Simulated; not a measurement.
# One crystal, many levels of theory: MoS2 (layers cut from the bulk crystal), part 2 of 2

Wanted: a ladder of band gaps for MoS2 (layers cut from the bulk crystal), from density functionals to G0W0.

Density functionals, hybrids and G0W0, plane waves, PAW. Known limits of the many-body steps: finite bands, screening cutoff and k mesh; no spin-orbit coupling in G0W0; screening cutoff under 40 eV in some runs.

So far. Step 3 (PBEsol+SOC on the 9×9×1 mesh): Over mesh and listed points the gap is 0.725 eV, from k = Γ to k = (0.167, 0.167, 0.000). The least direct gap found is 1.575 eV, at k = (0.333, 0.333, 0.000). On the 9×9×1 mesh alone the same run gives 0.799 eV, so that mesh misses an edge of PBEsol+SOC: 0.799 − 0.725 = +0.074 eV.

## 5. G0W0@PBEsol, 9×9×1 mesh, 588 empty bands, screening to 70 eV

G0W0 replaces the xc potential by a self-energy built once from the orbitals of the start. Levels are corrected in the window of bands that the input names, at points of the mesh.

This step: G0W0 on PBEsol, plane waves, PAW.

The input, input.yaml:

```yaml
crystal:
  lattice:
    - [3.1158716118, 0.0, 0.0]
    - [-1.5579358059, 2.6984239707, 0.0]
    - [0.0, 0.0, 52.6]
  atoms:
    - { symbol: S, position: [0.75, 0.25, 0.3600360148] }
    - { symbol: Mo, position: [0.0833333333, 0.9166666667, 0.3897436905] }
    - { symbol: S, position: [0.75, 0.25, 0.4194346753] }
    - { symbol: S, position: [0.0833333333, 0.9166666667, 0.4703538471] }
    - { symbol: Mo, position: [0.4166666667, 0.5833333333, 0.4999636025] }
    - { symbol: S, position: [0.0833333333, 0.9166666667, 0.529649471] }
    - { symbol: S, position: [0.4166666667, 0.5833333333, 0.5805773126] }
    - { symbol: Mo, position: [0.75, 0.25, 0.6102250258] }
    - { symbol: S, position: [0.4166666667, 0.5833333333, 0.6399639852] }
  periodic: [true, true, false]
kpoints:
  mp_grid: { grid: [9, 9, 1] }
hamiltonian:
  xc: pbesol
scf:
  occupations: { method: fixed }
  convergence: { dr2_threshold: 1.0e-10 }
gw:
  n_empty_bands: 588
  ecut_chi: 70.0
  qp_bands: [v3, c3]
  qp_kpoints: band_edges
  screening: { model: contour_deformation }
```

Command:

```bash
> dft run input.yaml --threads 3 --pin off --max-ram 92160MiB --backend cuda --events-out ev --progress --plain --runs-dir out --devices 1 --max-vram 13GiB
```

Numbers of over 12 decimals in the logs are rounded to 6 here.

What it wrote:

```text
GPUs: using 1 of 1 available (devices: 1).
[...]
GPU FFT provider: cuFFT
GPU libraries: cuBLAS 13.8.2, cuFFT 12.4.0, cuSOLVER 12.3.4
Crystal: 9 atoms, lattice volume = 442.258 Å³
Basis set: ecut = 420 eV, 8587 PW (Γ)
Bands: 48, of which v1, the nominal top of the filled ones, is band 39 counted from 1 (38 counted from 0)
Symmetry: 6 space group operations
[...]
k-points: 12 of 81 (time reversal used)
[...]
1    38     -5.6960   -19.1877     1.1839   -18.0946  0.7442    -5.6053    -5.6051  root
[...]
11    39     -5.8172   -19.2866     0.5820   -18.9500  0.7383    -5.5726    -5.5719  root
    11    40     -4.1656   -16.1636    -3.7086   -20.6756  0.7354    -3.3479    -3.3621  root
    11    41     -4.0765   -16.1839    -3.6962   -20.6692  0.7403    -3.2754    -3.2875  root
    11    42     -3.9449   -16.1758    -3.6931   -20.6746  0.7354    -3.1258    -3.1392  root
[key lines of the parts left out:]
SCF converged after 16 iterations
Free energy (F): -20010.373780 eV
Fermi energy:    -5.070796 eV
```

The job ended after 3.6 min (1 × NVIDIA H100 80GB HBM3 (shared by 6 runs) with 3 threads of AMD EPYC 7R13 (Zen 3), shared host; peak memory 3.2 GiB).

This step gave:

```yaml
bands_summed: 627
plane_waves_in_the_screening_matrix: 587
g0w0_gap_over_the_corrected_points: 1.289 eV
k_of_the_valence_top: 0, 0, 0
k_of_the_conduction_bottom: 0.1111, 0.2222, 0
starting_gap_on_the_mesh: 0.8211 eV
z_at_the_valence_top: 0.7443
z_at_the_conduction_bottom: 0.7465
least_direct_g0w0_gap_over_the_corrected_points: 2.210 eV
```

Over 10 of 12 irreducible mesh points the G0W0 gap is 1.289 eV, from k = Γ to k = (0.111, 0.222, 0.000). The PBEsol gap of this run on the mesh is 0.821 eV. The two states that bound the G0W0 gap lie that far apart at the start, so the correction of the gap is 1.289 − 0.821 = +0.468 eV.

## 6. All levels together

Each gap is the least one over the points named; times are wall times on shared hosts, not benchmarks. A G0W0 time includes the run's own self-consistent start. Runs with listed points see these and the mesh alone, so an edge that moves elsewhere is missed. Rows marked * are further runs, not shown as steps, whose inputs differ from the G0W0 step on the same start in the columns given; solver thresholds can differ too.

```csv
level,mesh,"files, cutoff","bands summed, screening",points,gap (eV),valence top,conduction bottom,least direct gap (eV),time
PBEsol,9×9×1,"soft_2 PAW, 420 eV",-,mesh and path,0.748,Γ,"(0.167, 0.167, 0.000)",1.652,12 s
PBEsol+SOC,9×9×1,"soft_2 PAW, 420 eV",-,mesh and listed points,0.725,Γ,"(0.167, 0.167, 0.000)",1.575,19 s
HSE06,9×9×1,"soft_2 PAW, 420 eV",-,mesh and listed points,1.337,Γ,"(0.167, 0.167, 0.000)",2.146,1.7 min
G0W0@PBEsol*,9×9×1,"soft_2 PAW, 420 eV","274, 38 eV",10 of 12 irreducible mesh points,1.234,Γ,"(0.111, 0.222, 0.000)",2.234,96 s
G0W0@PBEsol,9×9×1,"soft_2 PAW, 420 eV","627, 70 eV",10 of 12 irreducible mesh points,1.289,Γ,"(0.111, 0.222, 0.000)",2.210,3.6 min
```

## 7. What came out

| Property | Result |
| --- | --- |
| PBEsol, over mesh and path | 0.748 eV |
| PBEsol+SOC, over mesh and listed points | 0.725 eV |
| HSE06, over mesh and listed points | 1.337 eV |
| G0W0@PBEsol (627 bands, 9×9×1), over 10 of 12 irreducible mesh points | 1.289 eV |
| known limits | finite bands, screening cutoff and k mesh; no spin-orbit coupling in G0W0; screening cutoff under 40 eV in some runs |

What this shows: The rows run from 0.725 eV (PBEsol+SOC) to 1.337 eV (HSE06). They differ in bands and screening cutoff of G0W0 and the points over which the gap was sought as well as in level, so only pairs that share these are like for like. PBEsol+SOC against PBEsol: 0.725 − 0.748 = −0.023 eV, with the same mesh, set of files (read in its fully relativistic form for the spin-orbit run) and cutoff, and both edges at the same k points. The spin-orbit run sees mesh and listed points alone, so its gap is an upper bound: the coupling can move an edge off these points, the more so as this crystal has no centre of inversion, and the change over the zone, its sign included where it is small, is not known. HSE06 against PBEsol: 1.337 − 0.748 = +0.589 eV, with the same mesh, files and cutoff, and both edges at the same k points. G0W0@PBEsol (627 bands, 9×9×1) moves the gap of its own start on the mesh by 1.289 − 0.821 = +0.468 eV, between the same two levels. Over mesh and path, PBEsol puts the conduction bottom at k = (0.167, 0.167, 0.000), where no G0W0 correction was computed. The G0W0 gap over the whole zone is therefore not known from this run; at its settings it can only be equal to or under the 1.289 eV found, and no correction is carried over from another point. For the start itself the gap is 0.748 eV over mesh and path and 0.821 eV on the mesh of the G0W0 run. What spin-orbit coupling does to the G0W0 levels was not computed, so no sum with the G0W0 gap is formed. For G0W0@PBEsol: from 274 bands and 38 eV to 627 bands and 70 eV the gap moves by 1.289 − 1.234 = +0.055 eV; bands and screening cutoff rise together, so their parts are not told apart. Two runs can't test a law of convergence, so the limit is not known. The G0W0 runs are scalar-relativistic. No pair of G0W0 runs that differ in the mesh alone is shown (9×9×1 is a supercell whose nearest images lie 28 Å apart), so the error from the mesh is not known here. G0W0 is shown with one set of atomic data (soft_2 PAW), so the error from the files is not known here. A screening cutoff under 40 eV is crude: G0W0@PBEsol with 274 bands at 38 eV.

[Paths, hosts, dates, memory and timing lines, banners, echoed tables and standing remarks are left out of the program output.]

[Logs are printed without paths, hosts, clocks, repeated set-up lines and the standing remarks that a program may print on its own settings, such as how far it seeks lower states.]

[Runs of the session that timed out or met a known fault of the program may be left out.]

[Cells called generated may have been cut or substituted from an entry of the Crystallography Open Database or the Materials Project.]

[Hosts, paths, dates, database ids (printed as entryN), source tags and the programs' standing remarks are cut or masked in the printed files.]
